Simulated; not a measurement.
# A ladder of settings on glassy nearly rigid 77ZrO2-23SiO2 (mol %) at 1800 K (90 atoms)

One fixed geometry of glassy nearly rigid 77ZrO2-23SiO2 (mol %) at 1800 K (90 atoms) is solved on a ladder of settings. A setting counts as converged where the r.m.s. difference of forces stays under 1 % of the r.m.s. force.

Main program and level: unnamed code; Kohn-Sham DFT, PBE, PAW (set soft_2), plane waves.

## (1) The starting structure

The cell holds 90 atoms: 23 Zr, 7 Si and 60 O. Its edges and angles: a = 10.716 Å, b = 10.716 Å, c = 10.716 Å, α = 90.0°, β = 90.0°, γ = 90.0°. 90 atoms (23 Zr, 7 Si, 60 O) placed at random at 4.39 g/cm³, melted at 4000 K for 10 ps at fixed volume with the Morse and Coulomb pair potential with partial charges (Pedone, Malavasi, Menziani, Cormack and Segre, J. Phys. Chem. B 110, 11780 (2006)). Snapshot at the end of a hold of 10 ps at 1800 K and fixed volume.

Before any run, some limits are plain. The network of bonds at the start is that of the classical potential that made the cell, and needn't be the one that DFT or experiment would give. Only the Γ point is sampled in the main run, in a cell whose shortest periodic width is 11 Å.

## (2) Plane-wave single point

The first run fixes the reference, at a cutoff of 420 eV.

Contents of input.yaml:

```yaml
crystal:
  lattice:
    - [10.716, 0.0, 0.0]
    - [0.0, 10.716, 0.0]
    - [0.0, 0.0, 10.716]
  atoms:
    - { symbol: Zr, position: [0.1858, 0.81796, 0.3322] }
    - { symbol: Zr, position: [0.01229, 0.33872, 0.40934] }
    - { symbol: Zr, position: [0.25432, 0.6642, 0.64631] }
    - { symbol: Zr, position: [0.45949, 0.78465, 0.41998] }
    - { symbol: Zr, position: [0.12554, 0.10786, 0.22727] }
    - { symbol: Zr, position: [0.67132, 0.73114, 0.63706] }
    - { symbol: Zr, position: [0.45071, 0.73578, 0.85067] }
    - { symbol: Zr, position: [0.98048, 0.50038, 0.71602] }
    - { symbol: Zr, position: [0.96044, 0.87235, 0.75138] }
    - { symbol: Zr, position: [0.94662, 0.86967, 0.07435] }
    - { symbol: Zr, position: [0.66738, 0.98437, 0.86242] }
    - { symbol: Zr, position: [0.39845, 0.55251, 0.16414] }
    - { symbol: Zr, position: [0.45394, 0.98678, 0.11326] }
    - { symbol: Zr, position: [0.46058, 0.11748, 0.60805] }
    - { symbol: Zr, position: [0.84464, 0.17989, 0.66159] }
    - { symbol: Zr, position: [0.22602, 0.99638, 0.82261] }
    - { symbol: Zr, position: [0.86972, 0.73258, 0.3926] }
    - { symbol: Zr, position: [0.51466, 0.24516, 0.84664] }
    - { symbol: Zr, position: [0.08019, 0.56914, 0.13907] }
    - { symbol: Zr, position: [0.66261, 0.74061, 0.08243] }
    - { symbol: Zr, position: [0.99356, 0.24351, 0.95015] }
    - { symbol: Zr, position: [0.82023, 0.47927, 0.13452] }
    - { symbol: Zr, position: [0.71886, 0.9732, 0.37032] }
    - { symbol: Si, position: [0.43335, 0.38833, 0.53891] }
    - { symbol: Si, position: [0.2622, 0.47796, 0.88794] }
    - { symbol: Si, position: [0.13883, 0.05897, 0.55242] }
    - { symbol: Si, position: [0.69715, 0.52693, 0.85695] }
    - { symbol: Si, position: [0.70737, 0.42637, 0.43146] }
    - { symbol: Si, position: [0.36315, 0.25898, 0.30652] }
    - { symbol: Si, position: [0.84052, 0.16551, 0.17542] }
    - { symbol: O, position: [0.78242, 0.81491, 0.7563] }
    - { symbol: O, position: [0.03528, 0.17961, 0.56054] }
    - { symbol: O, position: [0.06252, 0.46494, 0.54869] }
    - { symbol: O, position: [0.8177, 0.28614, 0.0789] }
    - { symbol: O, position: [0.6483, 0.14086, 0.69626] }
    - { symbol: O, position: [0.91426, 0.31923, 0.77919] }
    - { symbol: O, position: [0.3551, 0.89837, 0.27926] }
    - { symbol: O, position: [0.56001, 0.86682, 0.97224] }
    - { symbol: O, position: [0.48198, 0.6927, 0.59284] }
    - { symbol: O, position: [0.96382, 0.48744, 0.29245] }
    - { symbol: O, position: [0.43958, 0.31014, 0.67] }
    - { symbol: O, position: [0.38314, 0.13347, 0.23382] }
    - { symbol: O, position: [0.68762, 0.79804, 0.45395] }
    - { symbol: O, position: [0.43452, 0.243, 0.45343] }
    - { symbol: O, position: [0.0501, 0.89852, 0.91328] }
    - { symbol: O, position: [0.95024, 0.67078, 0.05755] }
    - { symbol: O, position: [0.28593, 0.82122, 0.7808] }
    - { symbol: O, position: [0.86439, 0.90944, 0.2659] }
    - { symbol: O, position: [0.07969, 0.66058, 0.7298] }
    - { symbol: O, position: [0.54896, 0.8692, 0.72485] }
    - { symbol: O, position: [0.47726, 0.66188, 0.0347] }
    - { symbol: O, position: [0.13138, 0.44449, 0.83244] }
    - { symbol: O, position: [0.70876, 0.55167, 0.99217] }
    - { symbol: O, position: [0.91255, 0.07895, 0.07828] }
    - { symbol: O, position: [0.24364, 0.50844, 0.02617] }
    - { symbol: O, position: [0.86296, 0.03282, 0.80272] }
    - { symbol: O, position: [0.56929, 0.10552, 0.98003] }
    - { symbol: O, position: [0.60649, 0.87202, 0.21392] }
    - { symbol: O, position: [0.32932, 0.49139, 0.56994] }
    - { symbol: O, position: [0.76166, 0.5744, 0.46274] }
    - { symbol: O, position: [0.39691, 0.3903, 0.88266] }
    - { symbol: O, position: [0.81252, 0.54696, 0.74154] }
    - { symbol: O, position: [0.02976, 0.73108, 0.30156] }
    - { symbol: O, position: [0.14573, 0.21457, 0.08126] }
    - { symbol: O, position: [0.39208, 0.3928, 0.27197] }
    - { symbol: O, position: [0.11092, 0.92632, 0.17973] }
    - { symbol: O, position: [0.19084, 0.27368, 0.3229] }
    - { symbol: O, position: [0.23228, 0.64781, 0.22624] }
    - { symbol: O, position: [0.81809, 0.05658, 0.49263] }
    - { symbol: O, position: [0.49384, 0.63396, 0.30984] }
    - { symbol: O, position: [0.27346, 0.75266, 0.4856] }
    - { symbol: O, position: [0.13418, 0.00169, 0.40549] }
    - { symbol: O, position: [0.33842, 0.5935, 0.82317] }
    - { symbol: O, position: [0.82423, 0.34139, 0.51763] }
    - { symbol: O, position: [0.6968, 0.1313, 0.25067] }
    - { symbol: O, position: [0.78426, 0.87097, 0.99092] }
    - { symbol: O, position: [0.95451, 0.20346, 0.27164] }
    - { symbol: O, position: [0.75447, 0.64705, 0.21136] }
    - { symbol: O, position: [0.65802, 0.37787, 0.84186] }
    - { symbol: O, position: [0.72506, 0.39651, 0.29793] }
    - { symbol: O, position: [0.10015, 0.9717, 0.65501] }
    - { symbol: O, position: [0.90525, 0.80498, 0.55143] }
    - { symbol: O, position: [0.57183, 0.40988, 0.51002] }
    - { symbol: O, position: [0.53669, 0.9892, 0.47753] }
    - { symbol: O, position: [0.30184, 0.96828, 0.00542] }
    - { symbol: O, position: [0.98409, 0.43981, 0.05201] }
    - { symbol: O, position: [0.28109, 0.07755, 0.55894] }
    - { symbol: O, position: [0.59916, 0.6217, 0.81127] }
    - { symbol: O, position: [0.39924, 0.10625, 0.78965] }
    - { symbol: O, position: [0.12908, 0.1523, 0.83241] }
kpoints:
  mp_grid: { grid: [1, 1, 1] }
hamiltonian:
  xc: pbe
scf:
  occupations: { method: gaussian, width: 0.05 }
output:
  forces: true
  stress: true
  populations: true
  dos:
    method: { smearing: { sigma: 0.08 } }
    de: 0.1
    projected: { site_lists: { O: [O], Si: [Si], Zr: [Zr] } }
  eigenvalues: true
  write_density: true
  write_potential: true
  volumetric_format: npy
```

Run with:

```console
$ dft run input.yaml --threads 4 --pin off --max-ram 8192MiB --backend cpu --events-out ev --progress --plain --runs-dir out
```

Numbers of over 12 decimals in the logs are rounded to 6 here.

The program printed:

```text
Engine: dft, x86_64-unknown-linux-gnu
Pseudopotentials: kind: paw
Pseudopotential: Zr, paw, valence charge 12, recommended cutoff 420 eV (normal), Zr.paw
Pseudopotential: Si, paw, valence charge 4, recommended cutoff 420 eV (normal), Si.paw
Pseudopotential: O, paw, valence charge 6, recommended cutoff 420 eV (normal), O.paw
[... 5 lines on functional and potentials left out ...]
Crystal: 90 atoms, lattice volume = 1230.547 Å³
Basis set: ecut = 420 eV, 23871 PW (Γ), exchange–correlation on 144×144×144 points (8 copies of the dense FFT grid, shifted against one another)
Bands: 422, of which v1, the nominal top of the filled ones, is band 332 counted from 1 (331 counted from 0)
Symmetry: 1 space group operations
Space group: P1 (ITA 1), of the structure as read, at distance tolerance 1.1e-4 Å
k-points: 1
[... 7 lines on functional and potentials left out ...]
Initial density: superposition of atomic densities (neutral atoms: chi_scale 0, normalization atom), corrected by the library's trained network
Initial wavefunctions: pseudopotential atomic-orbital guess
Functional: x = pbe(κ = 0.804, μ = 0.219515), c = pbe(β = 0.066725)
SCF iter   1: F=—  HF=-134839.357744 eV  |F-HF|=—  |Δ(HF+E_count)|=         —  Δρ=4.38e-3  dr2=2.48e-1  ethr=1.77e-3  ⟨swp⟩=6.0  Hψ=1642  notcnv=0  defer=34
preconditioner: auto → Resta (q_TF=auto, 2.462 Å⁻¹)  ε∞=3.9  [insulator: Δε(μ)=2.601 eV  Ē_g=15.499 eV  σ=0.050 eV  W_gap=1.00  n_scr=304 (ndim 8)  ℏωp=26.3 eV  f_vac=0.089  D(μ)=0.00/eV (n_scr^D=0)  ε∞_Penn≈3.9]
SCF iter   2: F=—  HF=-134839.326250 eV  |F-HF|=—  |Δ(HF+E_count)|=   3.15e-2  Δρ=2.40e-3  dr2=4.58e-2  ethr=3.73e-5  ⟨swp⟩=2.0  Hψ=672  notcnv=0  defer=35
SCF iter   3: F=—  HF=-134839.326234 eV  |F-HF|=—  |Δ(HF+E_count)|=   1.58e-5  Δρ=1.11e-3  dr2=1.46e-2  ethr=6.90e-6  ⟨swp⟩=2.0  Hψ=539  notcnv=0  defer=35
SCF iter   4: F=—  HF=-134839.328231 eV  |F-HF|=—  |Δ(HF+E_count)|=   2.00e-3  Δρ=3.61e-4  dr2=1.70e-3  ethr=2.20e-6  ⟨swp⟩=2.0  Hψ=524  notcnv=0  defer=35
SCF iter   5: F=—  HF=-134839.328556 eV  |F-HF|=—  |Δ(HF+E_count)|=   3.24e-4  Δρ=1.99e-4  dr2=4.83e-4  ethr=2.55e-7  ⟨swp⟩=2.0  Hψ=530  notcnv=0  defer=35
SCF iter   6: F=—  HF=-134839.328647 eV  |F-HF|=—  |Δ(HF+E_count)|=   9.09e-5  Δρ=6.48e-5  dr2=5.63e-5  ethr=7.27e-8  ⟨swp⟩=2.0  Hψ=533  notcnv=0  defer=35
SCF iter   7: F=—  HF=-134839.331851 eV  |F-HF|=—  |Δ(HF+E_count)|=   3.20e-3  Δρ=3.94e-5  dr2=1.91e-5  ethr=8.48e-9  ⟨swp⟩=2.0  Hψ=689  notcnv=0  defer=84
SCF iter   8: F=—  HF=-134839.331858 eV  |F-HF|=—  |Δ(HF+E_count)|=   6.70e-6  Δρ=1.45e-5  dr2=2.95e-6  ethr=2.88e-9  ⟨swp⟩=2.0  Hψ=575  notcnv=0  defer=84
SCF iter   9: F=—  HF=-134839.331861 eV  |F-HF|=—  |Δ(HF+E_count)|=   2.79e-6  Δρ=8.02e-6  dr2=8.91e-7  ethr=4.45e-10  ⟨swp⟩=2.0  Hψ=533  notcnv=0  defer=84
SCF iter  10: F=—  HF=-134839.331861 eV  |F-HF|=—  |Δ(HF+E_count)|=   4.13e-7  Δρ=3.40e-6  dr2=1.64e-7  ethr=1.34e-10  ⟨swp⟩=2.0  Hψ=575  notcnv=0  defer=84
SCF iter  11: F=-134839.331861 eV  HF=-134839.331861 eV  |F-HF|=1.48e-8  |Δ(HF+E_count)|=   1.21e-7  Δρ=1.36e-6  dr2=2.81e-8  ethr=1.51e-11  ⟨swp⟩=16.0  Hψ=3091  notcnv=0
SCF 1 converged in 11 iterations: F = -134839.331861 eV  dr2 = 2.81e-8
  greatest PAW one-centre occupation: 0.995 electrons in one spin orbital (limit 2), on the Zr atom at site 22 (counted from 0), in its partial waves of l = 0
SCF converged after 11 iterations
Free energy (F): -134839.331861 eV
Harris-Foulkes:  -134839.331861 eV  (|F-HF|=1.48e-8)
Internal energy: -134839.331861 eV  (E = F + TS)
E sigma→0 (E₀):  -134839.331861 eV
Fermi energy:    8.819838 eV
--- Per-component energies (eV) ---
  E_band       = -4111.809263
  E_kinetic    = 18513.109517
  E_local      = -45957.796118  (includes V_loc(G=0)·N_el)
  E_nonlocal   = 4795.763369
  E_hartree    = 16457.790974
  E_xc         = -8561.840312
  E_vxc        = -10403.855711  (∫ρ·V_xc dr)
  E_paw        = -80992.977739  (= ΣΔE_a)
  E_vpaw       = -3974.755826  (= ΣTr[D̂ρ^β])
  E_aug_tail   = 0.148769  (compensation charges beyond the density's cutoff)
  E_ewald      = -39093.530321
  E_smearing   = -0.000000  (= −TS)
  E_closure    = 0.000000  (closes the sum)
  Σ components = -134839.331861   (vs F -134839.331861, Δ=0.00e0)
--- Forces (eV/Å), atoms counted from 1 ---
  atom   1  Zr    -0.39765588     2.13996190    -2.18922240
  atom   2  Zr    -0.00126245     1.28023141     2.02722198
  atom   3  Zr     0.26219576    -1.95730111     0.75680334
  atom   4  Zr     2.85880977     0.77372727    -0.79848188
  atom   5  Zr    -0.11978625     0.35534813    -1.15711207
  atom   6  Zr    -0.02117583    -0.49677910    -1.44577108
  atom   7  Zr     0.99160338     2.61548296     0.17459314
  atom   8  Zr     3.48011116    -2.15963506    -1.77990647
  atom   9  Zr    -1.35290309    -1.09158701    -1.80934974
  atom  10  Zr     1.79378376     0.43971405     2.41025197
  atom  11  Zr     0.25440508    -1.95543930    -1.39512277
  atom  12  Zr    -1.27350724     1.44072548     2.51735524
  atom  13  Zr    -0.58958643    -0.28684407     0.79160059
  atom  14  Zr     0.27617644    -1.65344819    -2.92961801
[...]
atom  89  O     -0.54337490    -1.51617638    -0.13240654
  atom  90  O     -1.54820388     0.09987752     1.22152927
  max |Σ_I F_I| component: 5.42e-5 eV/Å
--- Stress (GPa, compression-positive) ---
       -1.942482       2.085418       3.383629
        2.085418      -1.618431      -0.599546
        3.383628      -0.599546      -1.876167
  P = ⅓ Tr σ = -1.8124 GPa (-18.124 kbar)
--- Band table (eV) ---
  k-point 0: bands = ["-41.7411", "-41.6822", "-41.6622", "-41.5358", [... 406 levels ...], "13.2756", "13.3213", "13.3918", "13.4394", "13.4791", "13.5234", "13.6052", "13.6608", "13.6879", "13.7509", "13.8137", "13.8454"]
--- Löwdin populations: 90 sites ---
  site symbol       q [e]
     0     Zr     10.5775
     1     Zr     10.4182
     2     Zr     10.4516
[...]
89      O      6.6316
  spilling = 0.006088 (of n_electrons = 664.000000)
```

Run time: 8.1 s. Hardware: 4 threads of AMD EPYC 9R45, shared host; peak memory 1.8 GiB.

Numbers from this run:

```
free energy                                      : -134839.3319 eV
free energy per atom                             : -1498.2148 eV/atom
SCF cycles                                       : 11
pressure                                         : -1.812 GPa
r.m.s. force component                           : 1.891 eV/Å
longest force                                    : 10.06 eV/Å
Fermi energy                                     : 8.82 eV
gap (highest filled to lowest empty level) : 2.666 eV
spilling of the projection                       : 0.006088
```

The r.m.s. force component of 1.9 eV/Å and the pressure of -1.8 GPa set the scale for the differences below.

## (3) Cutoff 500 eV

A higher cutoff tests whether the basis of the reference is converged. It goes from 420 to 500 eV.

input.yaml, as its differences from that of step 2:

```diff
@@ -16,3 +16,3 @@
   stress: true
-  populations: true
+  populations: intrinsic
   dos:
@@ -22,4 +22,3 @@
   eigenvalues: true
-  write_density: true
-  write_potential: true
-  volumetric_format: npy
+basis:
+  ecutwfc: "500 eV"
```

The program printed:

```text
[...]
Crystal: 90 atoms, lattice volume = 1230.547 Å³
Basis set: ecut = 500 eV, 31343 PW (Γ), exchange–correlation on 160×160×160 points (8 copies of the dense FFT grid, shifted against one another)
Bands: 422, of which v1, the nominal top of the filled ones, is band 332 counted from 1 (331 counted from 0)
Symmetry: 1 space group operations
[...]
k-points: 1
[...]
SCF iter   1: F=—  HF=-134839.718350 eV  |F-HF|=—  |Δ(HF+E_count)|=         —  Δρ=4.52e-3  dr2=2.52e-1  ethr=1.77e-3  ⟨swp⟩=6.0  Hψ=1603  notcnv=0  defer=32
[...]
SCF iter  10: F=—  HF=-134839.688374 eV  |F-HF|=—  |Δ(HF+E_count)|=   4.11e-7  Δρ=3.50e-6  dr2=1.72e-7  ethr=1.37e-10  ⟨swp⟩=2.0  Hψ=575  notcnv=0  defer=84
SCF iter  11: F=-134839.688374 eV  HF=-134839.688374 eV  |F-HF|=1.44e-8  |Δ(HF+E_count)|=   1.28e-7  Δρ=1.39e-6  dr2=2.86e-8  ethr=1.51e-11  ⟨swp⟩=12.0  Hψ=1797  notcnv=0
SCF 1 converged in 11 iterations: F = -134839.688374 eV  dr2 = 2.86e-8
[...]
SCF converged after 11 iterations
Free energy (F): -134839.688374 eV
[...]
Internal energy: -134839.688374 eV  (E = F + TS)
E sigma→0 (E₀):  -134839.688374 eV
Fermi energy:    8.820176 eV
[...]
Σ components = -134839.688374   (vs F -134839.688374, Δ=0.00e0)
--- Forces (eV/Å), atoms counted from 1 ---
  atom   1  Zr    -0.39782165     2.13884348    -2.18825026
  atom   2  Zr    -0.00095849     1.28304250     2.02645728
  atom   3  Zr     0.26094365    -1.95638515     0.75423867
  atom   4  Zr     2.85907709     0.77068925    -0.79804228
[...]
atom  90  O     -1.54694313     0.09788930     1.22143224
  max |Σ_I F_I| component: 3.92e-5 eV/Å
--- Stress (GPa, compression-positive) ---
       -1.935020       2.085005       3.382499
        2.085005      -1.611818      -0.600488
        3.382499      -0.600488      -1.869835
  P = ⅓ Tr σ = -1.8056 GPa (-18.056 kbar)
--- Band table (eV) ---
[...]
--- intrinsic populations: 90 sites ---
  site symbol       q [e]
     0     Zr     10.5887
     1     Zr     10.4315
     2     Zr     10.4656
[...]
89      O      6.6764
  spilling = 0.000000 (of n_electrons = 664.000000)
```

Run time: 9.6 s. Hardware: 4 threads; peak memory 2.2 GiB.

Forces differ from the reference by 1.5 meV/Å r.m.s., 0.082 % of their size, well within a tolerance of 1 %; the energy by -4.0 meV/atom.

## (4) Functional PBEsol

PBEsol restores the gradient expansion of exchange for slowly varying densities and usually gives shorter bonds in solids than PBE.

This step: Kohn-Sham DFT, PBEsol, PAW (set soft_2), plane waves.

input.yaml, the sections that differ from step 3:

```yaml
hamiltonian:
  xc: pbesol
output:
  forces: true
  stress: true
  populations: intrinsic
  dos:
    method: { smearing: { sigma: 0.15 } }
    de: 0.1
    projected: { site_lists: { O: [O], Si: [Si], Zr: [Zr] } }
  eigenvalues: true
# crystal, kpoints, scf: as in step 3
# basis: removed
```

The program printed:

```text
[...]
Crystal: 90 atoms, lattice volume = 1230.547 Å³
Basis set: ecut = 420 eV, 23871 PW (Γ), exchange–correlation on 144×144×144 points (8 copies of the dense FFT grid, shifted against one another)
Bands: 422, of which v1, the nominal top of the filled ones, is band 332 counted from 1 (331 counted from 0)
Symmetry: 1 space group operations
[...]
k-points: 1
[...]
SCF iter   1: F=—  HF=-133074.190842 eV  |F-HF|=—  |Δ(HF+E_count)|=         —  Δρ=1.50e-2  dr2=2.40e0  ethr=1.77e-3  ⟨swp⟩=6.0  Hψ=1612  notcnv=0  defer=32
[...]
SCF iter  11: F=—  HF=-133073.651824 eV  |F-HF|=—  |Δ(HF+E_count)|=   6.16e-7  Δρ=4.56e-6  dr2=3.24e-7  ethr=1.16e-10  ⟨swp⟩=2.0  Hψ=578  notcnv=0  defer=84
SCF iter  12: F=-133073.651824 eV  HF=-133073.651824 eV  |F-HF|=2.90e-8  |Δ(HF+E_count)|=   2.55e-7  Δρ=2.00e-6  dr2=6.05e-8  ethr=1.51e-11  ⟨swp⟩=10.0  Hψ=2024  notcnv=0
SCF 1 converged in 12 iterations: F = -133073.651824 eV  dr2 = 6.05e-8
[...]
SCF converged after 12 iterations
Free energy (F): -133073.651824 eV
[...]
Internal energy: -133073.651824 eV  (E = F + TS)
E sigma→0 (E₀):  -133073.651824 eV
Fermi energy:    8.663686 eV
[...]
Σ components = -133073.651824   (vs F -133073.651824, Δ=0.00e0)
--- Forces (eV/Å), atoms counted from 1 ---
  atom   1  Zr    -0.37496580     2.13394597    -2.23938223
  atom   2  Zr    -0.04569652     1.25695039     1.98234563
  atom   3  Zr     0.33613750    -1.92206363     0.80583276
  atom   4  Zr     2.79148704     0.70739721    -0.78847482
[...]
atom  90  O     -1.55810254    -0.03110484     1.28238825
  max |Σ_I F_I| component: 1.08e-4 eV/Å
--- Stress (GPa, compression-positive) ---
       -6.555463       2.042548       3.333527
        2.042548      -6.158878      -0.587859
        3.333527      -0.587859      -6.470675
  P = ⅓ Tr σ = -6.3950 GPa (-63.950 kbar)
--- Band table (eV) ---
[...]
--- intrinsic populations: 90 sites ---
  site symbol       q [e]
     0     Zr     10.6203
     1     Zr     10.4613
     2     Zr     10.4949
[...]
89      O      6.6632
  spilling = 0.000000 (of n_electrons = 664.000000)
```

Run time: 8.1 s. Hardware: 4 threads; peak memory 1.8 GiB; 28 s of CPU time.

Forces differ from the reference by 66 meV/Å r.m.s., 3.5 % of their size; the pressure by -4.6 GPa and the gap by -0.029 eV.

(Part 1 of 3 ends here.)

[Logs are printed without paths, hosts, clocks, repeated set-up lines and the standing remarks that a program may print on its own settings, such as how far it seeks lower states.]

[Hosts, paths, dates, database ids (printed as entryN), source tags and the programs' standing remarks are cut or masked in the printed files.]
